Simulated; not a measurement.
# AlAs (F-43m) under uniaxial strain along [001], part 2 of 3

Aim: how do the optical modes of AlAs (F-43m) shift and split under this strain?

DFT LDA, scalar-relativistic, plane waves, PAW; PAW set soft_1.

So far. Step 3 (Tight relaxation): The forces vanish by symmetry and the pressure is 0.004 GPa, within the tolerances set. The cell now holds 22.29 Å³/atom.

### 4. Zone-centre response at rest

The modes at rest are the reference of the series, and the response to a field gives the dielectric tensor and the Born charges.

input.yaml reads:

```yaml
crystal:
  lattice:
    - [0.0, 2.8144367126, 2.8144367126]
    - [2.8144367126, 0.0, 2.8144367126]
    - [2.8144367126, 2.8144367126, 0.0]
  atoms:
    - { symbol: Al, position: [0.0, 0.0, 0.0] }
    - { symbol: As, position: [0.75, 0.75, 0.75] }
kpoints:
  mp_grid: { grid: [12, 12, 12] }
hamiltonian:
  xc: lda
  pseudopotentials: { kind: paw, paw: { folder: soft_1 }, xc_functional: pbe }
scf:
  occupations: { method: fixed }
output:
  eigenvalues: true
phonons:
  method: dfpt
  dielectric: true
  rigid_motions: translations
```

Launch:

```console
$ dft run input.yaml --threads 4 --pin off --max-ram 10240MiB --backend cpu --events-out ev --progress --plain --runs-dir out
```

Numbers of over 12 decimals in the logs are rounded to 6 here.

What it wrote:

```text
[...]
Crystal: 2 atoms, lattice volume = 44.587 Å³
Basis set: ecut = 420 eV, 893 PW (Γ), exchange–correlation on 54×54×54 points (8 copies of the dense FFT grid, shifted against one another)
Bands: 13, of which v1, the nominal top of the filled ones, is band 9 counted from 1 (8 counted from 0)
Symmetry: 24 space group operations
k-points: 280 of 1728 (irreducible under 4 space group operations, time reversal used)
[...]
SCF iter   1: F=—  HF=-5287.760356 eV  |F-HF|=—  |Δ(HF+E_count)|=         —  Δρ=3.80e-2  dr2=7.68e-1  ethr=3.10e-3  ⟨swp⟩=4.6  Hψ=18741  notcnv=0  defer=493
[...]
SCF iter   8: F=-5287.495888 eV  HF=-5287.495888 eV  |F-HF|=9.09e-13  |Δ(HF+E_count)|=  3.82e-11  Δρ=1.13e-7  dr2=4.37e-12  ethr=1.00e-12  ⟨swp⟩=7.3  Hψ=21152  notcnv=0
SCF 1 converged in 8 iterations: F = -5287.495888 eV  dr2 = 4.37e-12
[...]
NSCF: frozen V_eff on 1 k-points
DFPT response loops at Γ: preconditioner auto → none (the input reference at scf.mixing.eps_inf says where Resta's filter doesn't serve); β = 0.50; Broyden in place of MSR1
── the response to a field inside a basis, on 12×12×12 k-points: an SCF that follows is theirs, and a resumed run solves both again ──
Bands: 10, of which v1, the nominal top of the filled ones, is band 9 counted from 1 (8 counted from 0)
k-points: 182 of 1728 (irreducible under 6 space group operations, time reversal used)
[...]
Eigensolver: Dense (182 Hₖ)
SCF iter   1: F=—  HF=-5287.494717 eV  |F-HF|=—  |Δ(HF+E_count)|=         —  Δρ=6.94e-5  dr2=8.05e-7  ethr=1.00e-1
[...]
SCF iter   3: F=-5287.494717 eV  HF=-5287.494717 eV  |F-HF|=3.27e-8  |Δ(HF+E_count)|=   4.75e-8  Δρ=8.22e-6  dr2=2.39e-8  ethr=1.57e-9
SCF 1 converged in 3 iterations: F = -5287.494717 eV  dr2 = 2.39e-8
[...]
WARN: field response: ε∞ stands inside a basis, on 12×12×12 points; the force constants stand on the 12×12×12 k-mesh, whose period is 13.70 times the interband length at k = (0.0000, 0.0000, 0.0000), direct gap 1.984 eV, under 14: take them and everything formed from them as unconverged, and compare with a denser kpoints.mp_grid
SCF converged after 8 iterations
Free energy (F): -5287.495888 eV
[...]
Internal energy: -5287.495888 eV  (E = F + TS)
E sigma→0 (E₀):  -5287.495888 eV
Fermi energy:    6.043987 eV
[...]
--- Band table (eV; the first three rows and the last of 280) ---
  k-point 0: bands = [... 5 lower, -5.9591, 6.0440, 6.0440, 6.0440, 8.0283, 10.3417, 10.3417, 10.3417]
  k-point 1: bands = [... 5 lower, -5.8896, 5.2413, 5.9668, 5.9668, 8.5724, 10.4488, 10.4804, 10.4804]
  k-point 2: bands = [... 5 lower, -5.6872, 3.9069, 5.7786, 5.7786, 8.8268, 10.7800, 10.7800, 11.2211]
  k-point 279: bands = [... 5 lower, -3.9289, 0.9115, 2.7916, 3.1605, 10.3060, 11.7052, 11.7311, 12.0527]
--- Phonons (Γ-DFPT): 2 representative perturbations + reference, on 280 of 1728 k-points (Σ response iterations 6) ---
  k mesh reduced under 4 symmetry operations, with k and −k counted as one. Each operation leaves every solved perturbation unchanged. A smaller set is not considered because the run solves the response to a homogeneous field
  ASR residual: 4.966e-5 → 0.000e0 eV/Å²; symmetrization residual: 7.841e-7 eV/Å²
  ASR residual per site (eV/Å²): 3.87e-5 4.97e-5
  Γ frequencies (cm⁻¹): 0.00 0.00 0.00 358.35 358.35 358.35
  ε∞ (high-frequency dielectric tensor):
        9.438332    -0.000000    -0.000000
       -0.000000     9.438332     0.000000
       -0.000000     0.000000     9.438332
  ε⁰ (static dielectric tensor: ions relaxed, cell fixed):
       11.437281    -0.000000    -0.000000
       -0.000000    11.437281     0.000000
       -0.000000     0.000000    11.437281
  ε⁰ − ε∞ (ionic part):
        1.998950    -0.000000     0.000000
       -0.000000     1.998950     0.000000
        0.000000     0.000000     1.998950
  softest optical mode at Γ: 358.35 cm⁻¹; the repairs (sum rule, projections) moved no ω² at Γ by more than (0.66 cm⁻¹)²
  Born effective charges Z* (e; rows j = field, columns β = displacement):
    site 0:
         2.14807   -0.00000    0.00000
        -0.00000    2.14807   -0.00000
        -0.00000   -0.00000    2.14807
    site 1:
        -2.14807    0.00000   -0.00000
         0.00000   -2.14807    0.00000
         0.00000    0.00000   -2.14807
  Z* charge neutrality: 3.174e-5 e pre-enforcement
  solved inside a basis spanned on kpoints, on 12×12×12 k-points, its susceptibility summed on 16×16×16: ε∞ is read to err by 2.7e-2, Z* by 1.6e-2 e (field_mesh: kpoints solves on kpoints); Z* is corrected for what the basis lacks
  optical modes at Γ without the LO–TO term, one row a degenerate level:
      ω (cm⁻¹)  modes    IR ((D/Å)²/amu)
        358.35      3            16.0988
  optical modes at Γ + LO–TO along q̂ = [1.0000, 0.0000, 0.0000]:
      ω (cm⁻¹)  modes    IR ((D/Å)²/amu)
        358.35      2            10.7326
        394.48      1             5.3663
  optical modes at Γ + LO–TO along q̂ = [0.0000, 1.0000, 0.0000]:
      ω (cm⁻¹)  modes    IR ((D/Å)²/amu)
        358.35      2            10.7326
        394.48      1             5.3663
  optical modes at Γ + LO–TO along q̂ = [0.0000, 0.0000, 1.0000]:
      ω (cm⁻¹)  modes    IR ((D/Å)²/amu)
        358.35      2            10.7326
        394.48      1             5.3663
```

Elapsed: 29 s, on 4 threads of Arm Neoverse V2, shared host; peak memory 0.81 GiB; 1.8 min of CPU time.

Numbers from this step:

- sum-rule residual before enforcement: 4.97e-5 eV/Å²
- miss of the charge sum rule: 3.17e-5 e
- estimated error of the dielectric tensor: 0.02671
- estimated error of the Born charges: 0.01559 e
- point group: -43m
- highest optical mode at the zone centre (no LO-TO term): 358.4 cm⁻¹
- lowest optical zone-centre mode: 358.4 cm⁻¹
- mean high-frequency dielectric constant: 9.438
- largest Born charge (third of the trace): 2.148 e
- mean static dielectric constant: 11.44
- top of the zone-centre spectrum with the field: 394.5 cm⁻¹

Without the LO-TO term. Patterns of degenerate modes are one choice out of their space. Modes at Γ, with each element's share of the kinetic energy:

```tsv
mode	frequency (cm⁻¹)	symmetry	Al %	As %
1	0.0	acoustic	26	74
2	0.0	acoustic	26	74
3	0.0	acoustic	26	74
4	358.4	T2	74	26
5	358.4	T2	74	26
6	358.4	T2	74	26
```

Displacements in mode 5 (358.4 cm⁻¹), the largest set to 1:
```
Al1  0.00  1.00 -0.04
As2  0.00 -0.36  0.02
```

Optical modes at the zone centre, without and with the macroscopic field of the longitudinal modes; each column is sorted by frequency, so a row need not hold one and the same mode. Modes with and without the field, by row:

```tsv
rank among optical modes	no field (cm⁻¹)	q along (1, 0, 0) (cm⁻¹)
1	358.4	358.4
2	358.4	358.4
3	358.4	394.5
```

Born charge (rows field, columns displacement) (e), principal values of the symmetric part by kind of site:

```tsv
atom	atoms with these values	low	middle	high	mean
Al1	1	2.15	2.15	2.15	2.15
As2	1	-2.15	-2.15	-2.15	-2.15
```

In full for Al1:

```
2.15 0.00 0.00
0.00 2.15 0.00
0.00 0.00 2.15
```

High-frequency dielectric tensor:

```
9.44 0.00 0.00
0.00 9.44 0.00
0.00 0.00 9.44
```

Static dielectric tensor (ions relaxed, fixed cell):

```
11.44  0.00  0.00
 0.00 11.44  0.00
 0.00  0.00 11.44
```

Transverse modes. Infrared lines, with heights relative to the strongest:

```tsv
position (cm⁻¹)	label	relative intensity
358	T2	100
```

Before it was imposed, the acoustic sum rule was missed by 5.0e-5 eV/Å² and the charge sum rule by 3.2e-5 e. Small misses are needed for a sound result but don't prove that mesh and cutoff are converged. The lowest optical mode is real, 358 cm⁻¹.

The log warns of the k mesh: “the force constants stand on the 12×12×12 k-mesh, whose period is 13.70 times the interband length at k = (0.0000, 0.0000, 0.0000), direct gap 1.984 eV, under 14: take them and everything formed from them as unconverged”. So the frequencies of this run count as unconverged too.

### 5. Relaxation of a member: uniaxial strain of +4 % along [001]

The cell takes a uniaxial strain of +4 % along [001]. The strained length and the angles are held, while the rest of the cell and the atoms relax.

input.yaml, the sections that differ from step 4:

```yaml
crystal:
  lattice:
    - [0.0, 2.7874019174, 2.927014181]
    - [2.7874019174, 0.0, 2.927014181]
    - [2.7874019174, 2.7874019174, 0.0]
  atoms:
    - { symbol: Al, position: [0.0, 0.0, 0.0] }
    - { symbol: As, position: [0.75, 0.75, 0.75] }
  conventional_axes: [[-1, 1, 1], [1, -1, 1], [1, 1, -1]]
scf:
  occupations: { method: gaussian, width: 0.02 }
output:
  forces: true
  stress: true
  eigenvalues: true
relax:
  adjacent_minimum: "off"
  f_tol: 0.001
  max_steps: 60
  cell: { stress_tol: 0.01, fix: [c, angles] }
# kpoints, hamiltonian: as in step 4
# phonons: removed
```

What it wrote:

```text
[...]
Crystal: 2 atoms, lattice volume = 45.484 Å³
Basis set: ecut = 420 eV, 909 PW (Γ)
Bands: 13, of which v1, the nominal top of the filled ones, is band 9 counted from 1 (8 counted from 0)
Symmetry: 8 space group operations
[...]
k-points: 163 of 1728 (time reversal used)
[...]
k-point 162: bands = [... 5 lower, -4.1811, 0.2347, 3.9675, 3.9675, 7.4254, 8.4354, 16.1612, 16.1612]
--- Relaxed structure (3 steps of the walk, 3 accepted, 1 SCFs on fresh bases) ---
[...]
cell:  # Å, volume = 45.2082 Å³
    - [0, 2.778953, 2.927014181]
    - [2.778953, 0, 2.927014181]
    - [2.778953, 2.778953, 0]
  atoms:
    - { symbol: Al, position: [0, 0, 0] }
    - { symbol: As, position: [0.75, 0.75, 0.75] }
[key lines of the parts left out:]
SCF converged after 5 iterations
Free energy (F): -5287.478660 eV
Fermi energy:    6.580138 eV
P = ⅓ Tr σ = -1.0797 GPa (-10.797 kbar)
```

The job ended after 9.2 s (4 threads; peak memory 0.43 GiB; 35 s of CPU time).

Step by step:

```tsv
step	energy less that of the first step (eV)	largest force component (eV/Å)	pressure (GPa)	volume (Å³)
1	0.0000	0.0000	-1.50	45.48
2	-0.0004	0.0000	-1.12	45.24
3	-0.0005	0.0000	-1.08	45.21
4*	-0.0004	0.0000	-1.08	45.21
```

Relaxation steps marked * repeat the geometry before them on a plane-wave basis chosen anew for their cell, so energy and pressure can jump there.

The run keeps the 8 symmetry operations that it works with, so distortions that break them were not tested.

```tsv
conventional cell, symmetrised	before	after	change
a (Å)	3.942	3.930	-0.3 %
b (Å)	3.942	3.930	-0.3 %
c (Å)	5.854	5.854	-0.0 %
volume (Å³/atom)	22.74	22.60	-0.6 %
```

The relaxed structure:

```
Al As
1.0
     0.00000    2.77895    2.92701
     2.77895    0.00000    2.92701
     2.77895    2.77895    0.00000
Al As
1 1
Direct
  0.00000 0.00000 0.00000
  0.75000 0.75000 0.75000
```

This step gave:

```
pressure          : -1.080 GPa
gap on the k-mesh : 1.176 eV
volume per atom   : 22.60 Å³
```

The forces vanish by symmetry.

The cell shrank by 0.6 % in volume.

### 6. Modes of this member: uniaxial strain of +4 % along [001]

The zone-centre modes follow for uniaxial strain of +4 % along [001], with the response to a field.

input.yaml, the sections that differ from step 5:

```yaml
crystal:
  lattice:
    - [0.0, 2.7789528275, 2.927014181]
    - [2.7789528275, 0.0, 2.927014181]
    - [2.7789528275, 2.7789528275, 0.0]
  atoms:
    - { symbol: Al, position: [0.0, 0.0, 0.0] }
    - { symbol: As, position: [0.75, 0.75, 0.75] }
scf:
  occupations: { method: fixed }
output:
  eigenvalues: true
phonons:
  method: dfpt
  dielectric: true
  rigid_motions: translations
# kpoints, hamiltonian: as in step 5
# relax: removed
```

What it wrote:

```text
[...]
Crystal: 2 atoms, lattice volume = 45.208 Å³
Basis set: ecut = 420 eV, 901 PW (Γ), exchange–correlation on 54×54×54 points (8 copies of the dense FFT grid, shifted against one another)
Bands: 13, of which v1, the nominal top of the filled ones, is band 9 counted from 1 (8 counted from 0)
Symmetry: 8 space group operations
k-points: 868 of 1728 (irreducible under 1 space group operation, time reversal used)
[...]
SCF iter   1: F=—  HF=-5287.736761 eV  |F-HF|=—  |Δ(HF+E_count)|=         —  Δρ=3.73e-2  dr2=7.58e-1  ethr=3.10e-3  ⟨swp⟩=4.5  Hψ=58032  notcnv=0  defer=1561
[...]
SCF iter   8: F=-5287.478660 eV  HF=-5287.478660 eV  |F-HF|=9.09e-13  |Δ(HF+E_count)|=  1.82e-10  Δρ=7.83e-8  dr2=1.25e-12  ethr=1.00e-12  ⟨swp⟩=7.5  Hψ=66497  notcnv=0
SCF 1 converged in 8 iterations: F = -5287.478660 eV  dr2 = 1.25e-12
[...]
Bands: 10, of which v1, the nominal top of the filled ones, is band 9 counted from 1 (8 counted from 0)
k-points: 468 of 1728 (irreducible under 2 space group operations, time reversal used)
[...]
Eigensolver: Dense (468 Hₖ)
SCF iter   1: F=—  HF=-5287.477817 eV  |F-HF|=—  |Δ(HF+E_count)|=         —  Δρ=7.29e-5  dr2=8.61e-7  ethr=1.00e-1
[...]
SCF iter   3: F=-5287.477817 eV  HF=-5287.477817 eV  |F-HF|=3.36e-8  |Δ(HF+E_count)|=   6.79e-8  Δρ=8.71e-6  dr2=2.62e-8  ethr=1.68e-9
SCF 1 converged in 3 iterations: F = -5287.477817 eV  dr2 = 2.62e-8
[...]
SCF converged after 8 iterations
Free energy (F): -5287.478660 eV
[...]
Internal energy: -5287.478660 eV  (E = F + TS)
E sigma→0 (E₀):  -5287.478660 eV
Fermi energy:    5.992095 eV
[...]
--- Band table (eV; the first three rows and the last of 868) ---
  k-point 0: bands = [... 5 lower, -6.0252, 5.7168, 5.9921, 5.9921, 7.7505, 10.1566, 10.1566, 10.2363]
  k-point 1: bands = [... 5 lower, -5.9568, 5.0742, 5.7374, 5.9273, 8.3109, 10.2026, 10.2954, 10.4151]
  k-point 2: bands = [... 5 lower, -5.7578, 3.7662, 5.5104, 5.7691, 8.5886, 10.5464, 10.6189, 11.0589]
  k-point 867: bands = [... 5 lower, -4.6131, 0.3065, 4.8616, 5.2970, 7.8677, 10.4222, 10.7699, 13.5255]
[...]
k mesh reduced under 1 symmetry operation, with k and −k counted as one. Each operation leaves every solved perturbation unchanged. A smaller set is not considered because the run solves the response to a homogeneous field
  ASR residual: 2.208e-5 → 0.000e0 eV/Å²; symmetrization residual: 2.207e-6 eV/Å²
  ASR residual per site (eV/Å²): 2.21e-5 1.51e-5
  Γ frequencies (cm⁻¹): 0.00 0.00 0.00 349.57 349.57 354.63
  ε∞ (high-frequency dielectric tensor):
        9.500476    -0.000000    -0.000000
       -0.000000     9.500476    -0.000000
       -0.000000    -0.000000     9.804809
  ε⁰ (static dielectric tensor: ions relaxed, cell fixed):
       11.458173    -0.000000    -0.000000
       -0.000000    11.458173     0.000000
       -0.000000     0.000000    12.166326
  ε⁰ − ε∞ (ionic part):
        1.957697     0.000000    -0.000000
        0.000000     1.957697     0.000000
       -0.000000     0.000000     2.361517
[...]
Born effective charges Z* (e; rows j = field, columns β = displacement):
    site 0:
         2.08806   -0.00000   -0.00000
         0.00000    2.08806   -0.00000
        -0.00000    0.00000    2.32658
    site 1:
        -2.08806    0.00000    0.00000
        -0.00000   -2.08806    0.00000
         0.00000   -0.00000   -2.32658
  Z* charge neutrality: 8.402e-4 e pre-enforcement
[...]
optical modes at Γ without the LO–TO term, one row a degenerate level:
      ω (cm⁻¹)  modes    IR ((D/Å)²/amu)
        349.57      2            10.1412
        354.63      1             6.2952
  optical modes at Γ + LO–TO along q̂ = [1.0000, 0.0000, 0.0000]:
      ω (cm⁻¹)  modes    IR ((D/Å)²/amu)
        349.57      1             5.0706
        354.63      1             6.2952
        383.90      1             5.0706
  optical modes at Γ + LO–TO along q̂ = [0.0000, 1.0000, 0.0000]:
      ω (cm⁻¹)  modes    IR ((D/Å)²/amu)
        349.57      1             5.0706
        354.63      1             6.2952
        383.90      1             5.0706
  optical modes at Γ + LO–TO along q̂ = [0.0000, 0.0000, 1.0000]:
      ω (cm⁻¹)  modes    IR ((D/Å)²/amu)
        349.57      2            10.1412
        395.04      1             6.2952
```

The job ended after 1.7 min (4 threads; peak memory 1.9 GiB; 6.6 min of CPU time).

Numbers from this step:

* sum-rule residual before enforcement: 2.21e-5 eV/Å²
* miss of the charge sum rule: 8.40e-4 e
* estimated error of the dielectric tensor: 0.02851
* estimated error of the Born charges: 0.01687 e
* point group: -42m
* highest optical mode at the zone centre (no LO-TO term): 354.6 cm⁻¹
* lowest optical zone-centre mode: 349.6 cm⁻¹
* mean high-frequency dielectric constant: 9.602
* largest Born charge (third of the trace): 2.168 e
* mean static dielectric constant: 11.69
* top of the zone-centre spectrum with the field: 395.0 cm⁻¹

Without the LO-TO term. Patterns of degenerate modes are one choice out of their space. The modes at Γ (shares of kinetic energy by element, %):

```tsv
mode	frequency (cm⁻¹)	symmetry	Al %	As %
1	0.0	acoustic	26	74
2	0.0	acoustic	26	74
3	0.0	acoustic	26	74
4	349.6	E	74	26
5	349.6	E	74	26
6	354.6	B2	74	26
```

Transverse modes. Lines of the infrared spectrum (strongest = 100):

```tsv
position (cm⁻¹)	label	relative intensity
350	E	100
355	B2	62
```

Without the LO-TO term the lowest optical mode is real, 350 cm⁻¹, and the highest lies at 354.6 cm⁻¹.

The log warns of the k mesh: “the force constants stand on the 12×12×12 k-mesh, whose period is 12.86 times the interband length at k = (0.0000, 0.0000, 0.0000), direct gap 1.758 eV, under 14: take them and everything formed from them as unconverged”. So the frequencies of this run count as unconverged too.

### 7. Relaxation of a member: uniaxial strain of -4 % along [001]

The cell takes a uniaxial strain of -4 % along [001]. The strained length and the angles are held, while the rest of the cell and the atoms relax.

input.yaml, the sections that differ from step 6:

```yaml
crystal:
  lattice:
    - [0.0, 2.844046108, 2.7018592442]
    - [2.844046108, 0.0, 2.7018592442]
    - [2.844046108, 2.844046108, 0.0]
  atoms:
    - { symbol: Al, position: [0.0, 0.0, 0.0] }
    - { symbol: As, position: [0.75, 0.75, 0.75] }
  conventional_axes: [[-1, 1, 1], [1, -1, 1], [1, 1, -1]]
scf:
  occupations: { method: gaussian, width: 0.02 }
output:
  forces: true
  stress: true
  eigenvalues: true
relax:
  adjacent_minimum: "off"
  f_tol: 0.001
  max_steps: 60
  cell: { stress_tol: 0.01, fix: [c, angles] }
# kpoints, hamiltonian: as in step 6
# phonons: removed
```

What it wrote:

```text
[...]
Crystal: 2 atoms, lattice volume = 43.709 Å³
Basis set: ecut = 420 eV, 853 PW (Γ)
Bands: 13, of which v1, the nominal top of the filled ones, is band 9 counted from 1 (8 counted from 0)
Symmetry: 8 space group operations
[...]
k-points: 163 of 1728 (time reversal used)
[...]
k-point 162: bands = [... 5 lower, -3.7331, 0.8953, 3.7087, 3.7087, 7.3220, 8.0575, 16.5251, 16.5251]
--- Relaxed structure (3 steps of the walk, 3 accepted, 1 SCFs on fresh bases) ---
[...]
cell:  # Å, volume = 44.0276 Å³
    - [0, 2.854407, 2.7018592442]
    - [2.854407, 0, 2.7018592442]
    - [2.854407, 2.854407, 0]
  atoms:
    - { symbol: Al, position: [0, 0, 0] }
    - { symbol: As, position: [0.75, 0.75, 0.750000] }
[key lines of the parts left out:]
SCF converged after 5 iterations
Free energy (F): -5287.480234 eV
Fermi energy:    6.836575 eV
P = ⅓ Tr σ = 0.8871 GPa (8.871 kbar)
```

Run time: 8.3 s. Hardware: 4 threads; peak memory 0.43 GiB; 32 s of CPU time.

Step by step:

```tsv
step	energy less that of the first step (eV)	largest force component (eV/Å)	pressure (GPa)	volume (Å³)
1	0.0000	0.0000	1.49	43.71
2	-0.0006	0.0000	1.00	43.97
3	-0.0006	0.0000	0.89	44.03
4*	-0.0007	0.0000	0.89	44.03
```

Relaxation steps marked * repeat the geometry before them on a plane-wave basis chosen anew for their cell, so energy and pressure can jump there.

Forces are held to the 8 operations that the run works with; a distortion that breaks them can't arise in this run.

```tsv
conventional cell, symmetrised	before	after	change
a (Å)	4.022	4.037	+0.4 %
b (Å)	4.022	4.037	+0.4 %
c (Å)	5.404	5.404	+0.0 %
volume (Å³/atom)	21.85	22.01	+0.7 %
```

The relaxed structure:

```
Al As
1.0
     0.00000    2.85441    2.70186
     2.85441    0.00000    2.70186
     2.85441    2.85441    0.00000
Al As
1 1
Direct
  0.00000 0.00000 0.00000
  0.75000 0.75000 0.75000
```

Numbers from this step:

```yaml
pressure: 0.8871 GPa
gap_on_the_k_mesh: 0.9709 eV
volume_per_atom: 22.01 Å³
```

The forces vanish by symmetry.

(Continued in part 3 of 3.)

[Logs are printed without paths, hosts, clocks, repeated set-up lines and the standing remarks that a program may print on its own settings, such as how far it seeks lower states.]

[Hosts, paths, dates, database ids (printed as entryN), source tags and the programs' standing remarks are cut or masked in the printed files.]
